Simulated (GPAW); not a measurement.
## BaS (Fm-3m): changed settings of a GW run in GPAW

A base run on BaS (Fm-3m), then changed inputs.

Calculated with GPAW 26.7.0; PBE and many-body steps on it, plane waves.

Most raw output is cut from this account.

## (1) The structure

Symmetry: Fm-3m, No. 225, cubic system. The conventional cell has a = 6.388 Å, b = 6.388 Å, c = 6.388 Å, α = 90.00°, β = 90.00°, γ = 90.00°. Nearest to Ba lie 6 S at 3.19 Å. S has 6 Ba at 3.19 Å nearest. Farther neighbours and most contacts between anions are not listed.

Coordinates:

```cif
data_structure
_symmetry_space_group_name_H-M 'P 1'
_symmetry_Int_Tables_number 1
_cell_length_a 4.5166
_cell_length_b 4.5166
_cell_length_c 4.5166
_cell_angle_alpha 60.000
_cell_angle_beta 60.000
_cell_angle_gamma 60.000
_cell_volume 65.15
loop_
_atom_site_label
_atom_site_type_symbol
_atom_site_fract_x
_atom_site_fract_y
_atom_site_fract_z
_atom_site_occupancy
Ba1 Ba 0.00000 0.00000 0.00000 1
S2 S 0.50000 0.50000 0.50000 1
```

The cell and positions come from the Crystallography Open Database and are kept as given unless a step says otherwise. Spin-orbit coupling is left out unless a step names it.

## (2) Base

This step: GPAW 26.7.0; G0W0 on PBE, plane waves, PAW.

Now the one-shot GW correction: screening in the RPA, then the self-energy of the levels asked for.

File run.py:

```python
import json
import numpy as np
from gpaw.mpi import world
from gpaw.response.g0w0 import G0W0

gw = G0W0('full.gpw',
    filename='gw',
    kpts=[0, 5],
    bands=(6, 10),
    ecut=60,
    nbands=68,
    integrate_gamma='WS',
    ppa=True)
gw.calculate()
res = {mode: {k: v for k, v in r.items() if k != 'sigma_eskwn'}
       for mode, r in gw.all_results.items()}

if world.rank == 0:
    with open('result.json', 'w') as f:
        json.dump(res, f, default=lambda x: x.tolist())
```

On the command line:

```console
$ mpirun -n 4 gpaw python run.py
```

Wall time 14 s (4 MPI ranks of Arm Neoverse V2, shared host); peak memory 1.2 GiB.

This step gave:

```
G0W0 gap on the points computed              : 3.195 eV
least direct G0W0 gap on the computed points : 3.351 eV
Z at the valence top                         : 0.7894
Z at the conduction bottom                   : 0.8345
starting gap on the mesh                     : 2.132 eV
k of the valence top                         : 0, 0, 0
k of the conduction bottom                   : 0.5, 0.5, 0
```

The gap on the mesh goes from 2.13 eV to 3.19 eV, a correction of +1.06 eV.

## (3) Low response cutoff

run.py, as its differences from that of step 2:

```diff
@@ -9,4 +9,4 @@
     bands=(6, 10),
-    ecut=60,
-    nbands=68,
+    ecut=10,
+    nbands=105,
     integrate_gamma='WS',
```

On the command line:

```console
$ mpirun -n 4 gpaw python run.py
```

Elapsed: 23 s, on 4 MPI ranks; peak memory 1.2 GiB.

Numbers from this step:

```
G0W0 gap on the points computed              : 3.120 eV
least direct G0W0 gap on the computed points : 3.274 eV
Z at the valence top                         : 0.8307
Z at the conduction bottom                   : 0.8444
starting gap on the mesh                     : 2.132 eV
k of the valence top                         : 0, 0, 0
k of the conduction bottom                   : 0.5, 0.5, 0
```

## (4) Unknown kernel

This step: G0W0 with a vertex from the B3LYP kernel on PBE, plane waves, PAW.

run.py, as its differences from that of step 3:

```diff
@@ -9,6 +9,7 @@
     bands=(6, 10),
-    ecut=10,
+    ecut=80,
     nbands=105,
     integrate_gamma='WS',
-    ppa=True)
+    ppa=True,
+    xc='B3LYP')
 gw.calculate()
```

On the command line:

```console
$ mpirun -n 4 gpaw python run.py
```

Wall time 13 s (4 MPI ranks); peak memory 0.56 GiB.

The run stopped with an error after 13 s.

The program's words: AttributeError: 'XCFlags' object has no attribute 'xc'

The fault put into this input: unknown kernel.

## (5) The runs together

Times are wall times on 4 MPI ranks of Arm Neoverse V2, shared host, good to a factor of about two.

```csv
run,mesh,bands,screening cutoff (eV),DFT gap (eV),gap on the mesh (eV),direct (eV),time
base,4×4×4,68,60,2.132,3.195,3.351,14 s
low response cutoff,4×4×4,105,10,2.132,3.120,3.274,23 s
```

## (6) Summary of results

```
base                : 3.195 eV
low response cutoff : 3.120 eV
known limits        : not at the basis limit; no spin-orbit coupling
```

In words: Low response cutoff: −0.074 eV against base (keys changed: ecut_chi and nbands; the shift is their joint effect). Bands and cutoff are finite, so the gap is not at the basis limit. The miss can reach some tenths of an eV and take either sign; the mesh is an error of its own. These stock PAW sets were not made for GW. In the G0W0 runs levels were corrected at 2 k points alone, so a gap called «on the mesh» is the least over those, and an edge elsewhere would be missed. The many-body steps are scalar-relativistic: spin-orbit coupling is not in them.

[Paths, hosts, dates, memory and timing lines, banners, echoed tables and standing remarks are left out of the program output.]

[Logs are printed without paths, hosts, clocks, repeated set-up lines and the standing remarks that a program may print on its own settings, such as how far it seeks lower states.]

[Runs of the session that timed out or met a known fault of the program may be left out.]

[Hosts, paths, dates, database ids (printed as entryN), source tags and the programs' standing remarks are cut or masked in the printed files.]
